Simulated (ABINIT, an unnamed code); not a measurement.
# How the form of the self-energy moves the gap of CaS (Oldhamite), part 2 of 2

Wanted: the gap of CaS (Oldhamite) under several approximations, with cost.

ABINIT 10.8.3.22 (patched build); LDA and many-body steps on it, plane waves. Known limits of the many-body steps: not at the basis limit; coarse k mesh.

So far. Step 5 (G0W0, Hybertsen-Louie plasmon pole): Against G0W0 in ABINIT (4×4×4 mesh, 50 bands, screening to 114.3 eV, Godby-Needs plasmon pole), the gap moves by −0.030 eV. Step 6 (G0W0, von der Linden-Horsch plasmon pole): Against G0W0 in ABINIT (4×4×4 mesh, 50 bands, screening to 114.3 eV, Godby-Needs plasmon pole), the gap moves by +0.094 eV.

The database entry behind the starting cell differs from later determinations by our own check (0.1 to 0.3 % short, probably kX units), so it need not match the best structure at ambient conditions.

## 7. One-shot COHSEX

This step: one-shot COHSEX on LDA, plane waves, norm-conserving pseudopotentials.

run.abi

```
acell 3*1.0 Angstrom
rprim 
  -0.000000000000 2.843000000000 2.843000000000
  2.843000000000 -0.000000000000 2.843000000000
  2.843000000000 2.843000000000 -0.000000000000
ntypat 2
znucl 20 16
natom 2
typat 1 2
xred 
  0.000000000000 0.000000000000 0.000000000000
  0.500000000000 0.500000000000 0.500000000000
pp_dirpath "pseudos"
pseudos "Ca.upf, S.upf"
ecut 30
ngkpt 4 4 4
nshiftk 1
shiftk 0 0 0
kptopt 1
chksymbreak 0
istwfk *1
occopt 1
irdwfk 1
optdriver 4
nband 50
gwcalctyp 7
ecutsigx 30
symsigma 1
nkptgw 2
kptgw 
  0.0000000000 0.0000000000 0.0000000000
  0.5000000000 0.5000000000 0.0000000000
bdgw 
  6 12
  7 10
ecuteps 4.2
irdscr 1
indata_prefix "in"
outdata_prefix "out"
tmpdata_prefix "tmp"
```

The run is started by

```bash
$ abinit run.abi > log
```

Numbers of over 12 decimals in the logs are rounded to 6 here.

What it wrote:

```text
.Version 10.8.3.22 of ABINIT. v10.8.2 released Aug 2026.

 Symmetries : space group Fm -3 m (#225); Bravais cF (face-center cubic)
[... echo of the input left out ...]
== DATASET  1 ==================================================================
-   mpi_nproc: 1, omp_nthreads: -1 (-1 if OMP is not activated)

--- !DatasetInfo
iteration_state: {dtset: 1, }
dimensions: {natom: 2, nkpt: 8, mband: 50, nsppol: 1, nspinor: 1, nspden: 1, mpw: 2468, }
cutoff_energies: {ecut:  30.0, pawecutdg:  -1.0, }
[...]
Band     E0 <VxcDFT>   SigX SigC(E0)      Z dSigC/dE  Sig(E)    E-E0       E
[...]
9   6.144 -10.499  -5.428  -5.183   1.000   0.000 -10.611  -0.112   6.033
       10   9.468 -15.088  -8.111  -6.227   1.000   0.000 -14.338   0.750  10.218

== END DATASET(S) ==============================================================
================================================================================

 -outvars: echo values of variables after computation  --------
           etotal      0.0000000000E+00
            nband          50
             nkpt           8
          spgroup         225
 [... the other variables as echoed above ...]

 Calculation completed.
```

Numbers from this step:

```yaml
quasiparticle_gap_on_the_points_computed: 5.12 eV
starting_gap_on_the_mesh: 2.141 eV
k_of_the_valence_top: 0, 0, 0
k_of_the_conduction_bottom: 0.5, 0.5, 0
least_direct_quasiparticle_gap_on_the_computed_points: 5.991 eV
```

Against G0W0 in ABINIT (4×4×4 mesh, 50 bands, screening to 114.3 eV, Godby-Needs plasmon pole), the gap moves by +0.974 eV.

## 8. One-shot Hartree-Fock

This step: one-shot Hartree-Fock on LDA, plane waves, norm-conserving pseudopotentials.

run.abi, as its differences from that of step 7:

```diff
@@ -24,4 +24,4 @@
 optdriver 4
-nband 50
-gwcalctyp 7
+nband 12
+gwcalctyp 5
 ecutsigx 30
@@ -35,4 +35,4 @@
   7 10
-ecuteps 4.2
-irdscr 1
+ixc_sigma 40
+fftgw 31
 indata_prefix "in"
```

The run is started by

```bash
$ abinit run.abi > log
```

What it wrote:

```text
.Version 10.8.3.22 of ABINIT. v10.8.2 released Aug 2026.

 Symmetries : space group Fm -3 m (#225); Bravais cF (face-center cubic)
[... echo of the input left out ...]
== DATASET  1 ==================================================================
-   mpi_nproc: 1, omp_nthreads: -1 (-1 if OMP is not activated)

--- !DatasetInfo
iteration_state: {dtset: 1, }
dimensions: {natom: 2, nkpt: 8, mband: 12, nsppol: 1, nspinor: 1, nspden: 1, mpw: 2468, }
cutoff_energies: {ecut:  30.0, pawecutdg:  -1.0, }
[...]
Band     E0 <VxcDFT>   SigX SigC(E0)      Z dSigC/dE  Sig(E)    E-E0       E
[...]
9   6.144 -10.499  -5.428   0.000   1.000   0.000  -5.428   5.071  11.215
       10   9.468 -15.088  -8.111   0.000   1.000   0.000  -8.111   6.977  16.445

== END DATASET(S) ==============================================================
================================================================================

 -outvars: echo values of variables after computation  --------
           etotal      0.0000000000E+00
            nband          12
             nkpt           8
          spgroup         225
 [... the other variables as echoed above ...]

 Calculation completed.
```

Numbers from this step:

```yaml
quasiparticle_gap_on_the_points_computed: 10.29 eV
starting_gap_on_the_mesh: 2.141 eV
k_of_the_valence_top: 0, 0, 0
k_of_the_conduction_bottom: 0.5, 0.5, 0
least_direct_quasiparticle_gap_on_the_computed_points: 11.42 eV
```

Against G0W0 in ABINIT (4×4×4 mesh, 50 bands, screening to 114.3 eV, Godby-Needs plasmon pole), the gap moves by +6.140 eV.

## 9. Screening, 4×4×4 mesh, 50 bands, screening to 114.3 eV

This step: RPA screening on LDA, plane waves, norm-conserving pseudopotentials.

run.abi, as its differences from that of step 8:

```diff
@@ -23,16 +23,14 @@
 irdwfk 1
-optdriver 4
-nband 12
-gwcalctyp 5
-ecutsigx 30
-symsigma 1
-nkptgw 2
-kptgw 
-  0.0000000000 0.0000000000 0.0000000000
-  0.5000000000 0.5000000000 0.0000000000
-bdgw 
-  6 12
-  7 10
-ixc_sigma 40
-fftgw 31
+optdriver 3
+nband 50
+ecuteps 4.2
+inclvkb 2
+awtr 1
+symchi 1
+gwcalctyp 2
+nfreqre 16
+freqremax 40 eV
+nfreqim 8
+spmeth 1
+nomegasf 120
 indata_prefix "in"
```

The run is started by

```bash
$ abinit run.abi > log
```

What it wrote:

```text
.Version 10.8.3.22 of ABINIT. v10.8.2 released Aug 2026.

 Symmetries : space group Fm -3 m (#225); Bravais cF (face-center cubic)
[... echo of the input left out ...]
== DATASET  1 ==================================================================
-   mpi_nproc: 1, omp_nthreads: -1 (-1 if OMP is not activated)

--- !DatasetInfo
iteration_state: {dtset: 1, }
dimensions: {natom: 2, nkpt: 8, mband: 50, nsppol: 1, nspinor: 1, nspden: 1, mpw: 2468, }
cutoff_energies: {ecut:  30.0, pawecutdg:  -1.0, }
electrons: {nelect:   1.60000000E+01, charge:   0.00000000E+00, occopt:   1.00000000E+00, tsmear:   1.00000000E-02, }

 SCREENING: Calculation of the susceptibility and dielectric matrices

 Based on a program developped by R.W. Godby, V. Olevano, G. Onida, and L. Reining.
 Incorporated in ABINIT by V. Olevano, G.-M. Rignanese, and M. Torrent.
.Using double precision arithmetic ; gwpc =  8

[... cell and pseudopotentials left out ...]
--------------------------------------------------------------------------------

 ==== K-mesh for the wavefunctions ====
 Number of points in the irreducible wedge :     8
[... list of points left out ...]
 Together with 48 symmetry operations and time-reversal symmetry
 yields    64 points in the full Brillouin Zone.

 ==== Q-mesh for the screening function ====
 Number of points in the irreducible wedge :     8
[... list of points left out ...]
 Together with 48 symmetry operations and time-reversal symmetry
 yields    64 points in the full Brillouin Zone.

 setmesh: FFT mesh size selected  =    25x   25x   25
          total number of points  =        15625

 vcoul_init : cutoff-mode = AUXILIARY_FUNCTION
 q-points for optical limit:   1
     1)      0.000010    0.000020    0.000030

- screening: taking advantage of time-reversal symmetry
- Maximum band index for partially occupied states nbvw = 8
- Remaining bands to be divided among processors   nbcw = 42
- Number of bands treated by each node ~42

 Number of electrons calculated from density =   16.0000; Expected =   16.0000
 average of density, n =  0.051590
 r_s =    1.6664
 omega_plasma =   21.9097 [eV]

 calculating chi0 at frequencies [eV] :
  1    0.000000E+00    0.000000E+00
  2    2.666667E+00    0.000000E+00
  3    5.333333E+00    0.000000E+00
[...]
23    0.000000E+00    5.580027E+01
 24    0.000000E+00    7.856738E+01

--------------------------------------------------------------------------------
  q-point number  1        q = ( 0.000000, 0.000000, 0.000000) [r.l.u.]
--------------------------------------------------------------------------------
[... chi0 elements left out ...]
  [... further frequencies ...]

 No. of calculated frequencies >  15, stop printing
 For q-point:  0.000010 0.000020 0.000030
  dielectric constant =   5.4484
  dielectric constant without local fields =   6.3601

  Average fulfillment of the sum rule on Im[epsilon] for q-point    1 :     57.58  [%]
[... wings left out ...]
  q-point number  2        q = ( 0.250000, 0.000000, 0.000000) [r.l.u.]
--------------------------------------------------------------------------------
[... chi0 elements left out ...]
  [... further frequencies ...]

 No. of calculated frequencies >  15, stop printing
  Average fulfillment of the sum rule on Im[epsilon] for q-point    2 :     71.50  [%]

 [... 6 further q-points ...]
```

This step gave:

| Quantity | Value |
| --- | --- |
| ε∞ with local fields, on this mesh, along the program's q direction | 5.448 |
| the same without local fields | 6.360 |
| plasma frequency | 21.91 eV |
| plane waves in the screening matrix | 137 |

## 10. G0W0, contour deformation

This step: G0W0 on LDA, plane waves, norm-conserving pseudopotentials.

run.abi, as its differences from that of step 9:

```diff
@@ -23,14 +23,16 @@
 irdwfk 1
-optdriver 3
+optdriver 4
 nband 50
+gwcalctyp 2
+ecutsigx 30
+symsigma 1
+nkptgw 2
+kptgw 
+  0.0000000000 0.0000000000 0.0000000000
+  0.5000000000 0.5000000000 0.0000000000
+bdgw 
+  6 12
+  7 10
 ecuteps 4.2
-inclvkb 2
-awtr 1
-symchi 1
-gwcalctyp 2
-nfreqre 16
-freqremax 40 eV
-nfreqim 8
-spmeth 1
-nomegasf 120
+irdscr 1
 indata_prefix "in"
```

The run is started by

```bash
$ abinit run.abi > log
```

What it wrote:

```text
.Version 10.8.3.22 of ABINIT. v10.8.2 released Aug 2026.

 Symmetries : space group Fm -3 m (#225); Bravais cF (face-center cubic)
[... echo of the input left out ...]
== DATASET  1 ==================================================================
-   mpi_nproc: 1, omp_nthreads: -1 (-1 if OMP is not activated)

--- !DatasetInfo
iteration_state: {dtset: 1, }
dimensions: {natom: 2, nkpt: 8, mband: 50, nsppol: 1, nspinor: 1, nspden: 1, mpw: 2468, }
cutoff_energies: {ecut:  30.0, pawecutdg:  -1.0, }
[...]
Band     E0 <VxcDFT>   SigX SigC(E0)      Z dSigC/dE  Sig(E)    E-E0       E
[...]
10   9.468 -15.088  -8.111  -4.042   0.765  -0.307 -12.842   2.246  11.714
       10   0.000   0.000   0.000  -0.001   0.000   0.000  -0.001  -0.001  -0.001

== END DATASET(S) ==============================================================
================================================================================

 -outvars: echo values of variables after computation  --------
           etotal      0.0000000000E+00
            nband          50
             nkpt           8
          spgroup         225
 [... the other variables as echoed above ...]

 Calculation completed.
```

Numbers from this step:

```
G0W0 gap on the points computed              : 4.126 eV
starting gap on the mesh                     : 2.141 eV
k of the valence top                         : 0, 0, 0
k of the conduction bottom                   : 0.5, 0.5, 0
least direct G0W0 gap on the computed points : 5.016 eV
```

Against G0W0 in ABINIT (4×4×4 mesh, 50 bands, screening to 114.3 eV, Godby-Needs plasmon pole), the gap moves by −0.020 eV.

## 11. Side by side

```
                                     run   mesh  bands  screening cutoff (eV)  DFT gap (eV)  gap on the mesh (eV)  direct (eV)  ε∞ used
          G0W0, Godby-Needs plasmon pole  4×4×4     50                  114.3         2.141                 4.146        5.050     5.42
      G0W0, Hybertsen-Louie plasmon pole  4×4×4     50                  114.3         2.141                 4.116        5.041     5.42
G0W0, von der Linden-Horsch plasmon pole  4×4×4     50                  114.3         2.141                 4.240        5.187     5.42
                         one-shot COHSEX  4×4×4     50                  114.3         2.141                 5.120        5.991     5.42
                   one-shot Hartree-Fock  4×4×4      -                      -         2.141                10.286       11.423        -
               G0W0, contour deformation  4×4×4     50                  114.3         2.141                 4.126        5.016     5.45
```

## 12. What came out

```json
{
  "G0W0, Godby-Needs plasmon pole": "4.146 eV",
  "G0W0, Hybertsen-Louie plasmon pole": "4.116 eV",
  "G0W0, von der Linden-Horsch plasmon pole": "4.240 eV",
  "one-shot COHSEX": "5.120 eV",
  "one-shot Hartree-Fock": "10.286 eV",
  "G0W0, contour deformation": "4.126 eV",
  "known limits": "not at the basis limit; coarse k mesh"
}
```

**Reading.** G0W0, Hybertsen-Louie plasmon pole: −0.030 eV against G0W0, Godby-Needs plasmon pole. G0W0, von der Linden-Horsch plasmon pole: +0.094 eV against G0W0, Godby-Needs plasmon pole. One-shot COHSEX: +0.974 eV against G0W0, Godby-Needs plasmon pole. One-shot Hartree-Fock: +6.140 eV against G0W0, Godby-Needs plasmon pole. G0W0, contour deformation: −0.020 eV against G0W0, Godby-Needs plasmon pole. Bare exchange alone opens the gap to 10.29 eV; against G0W0, correlation takes back 6.14 eV. Static COHSEX lies above G0W0: it lacks the factor Z and overstates the Coulomb hole of the filled states. Bands and cutoff are finite, so the gap is not at the basis limit. The miss can reach some tenths of an eV and take either sign; the mesh is an error of its own. In the G0W0 runs levels were corrected at 2 k points alone, so a gap called «on the mesh» is the least over those, and an edge elsewhere would be missed. The 4×4×4 mesh is coarse for this cell, which bears on the long-range parts of exchange and screening.

[Paths, hosts, dates, memory and timing lines, banners, echoed tables and standing remarks are left out of the program output.]

[Logs are printed without paths, hosts, clocks, repeated set-up lines and the standing remarks that a program may print on its own settings, such as how far it seeks lower states.]

[Runs of the session that timed out or met a known fault of the program may be left out.]

[Hosts, paths, dates, database ids (printed as entryN), source tags and the programs' standing remarks are cut or masked in the printed files.]

[G0W0 gaps are taken among the corrected bands and points alone; a level outside them can change the order at an edge.]

[Where the unnamed code stands beside ABINIT at settings called matched, ABINIT's density can come from a denser mesh and the files from another edition; pairs whose starting gaps differed by over 0.03 eV were left out, so agreement reads better than it is.]
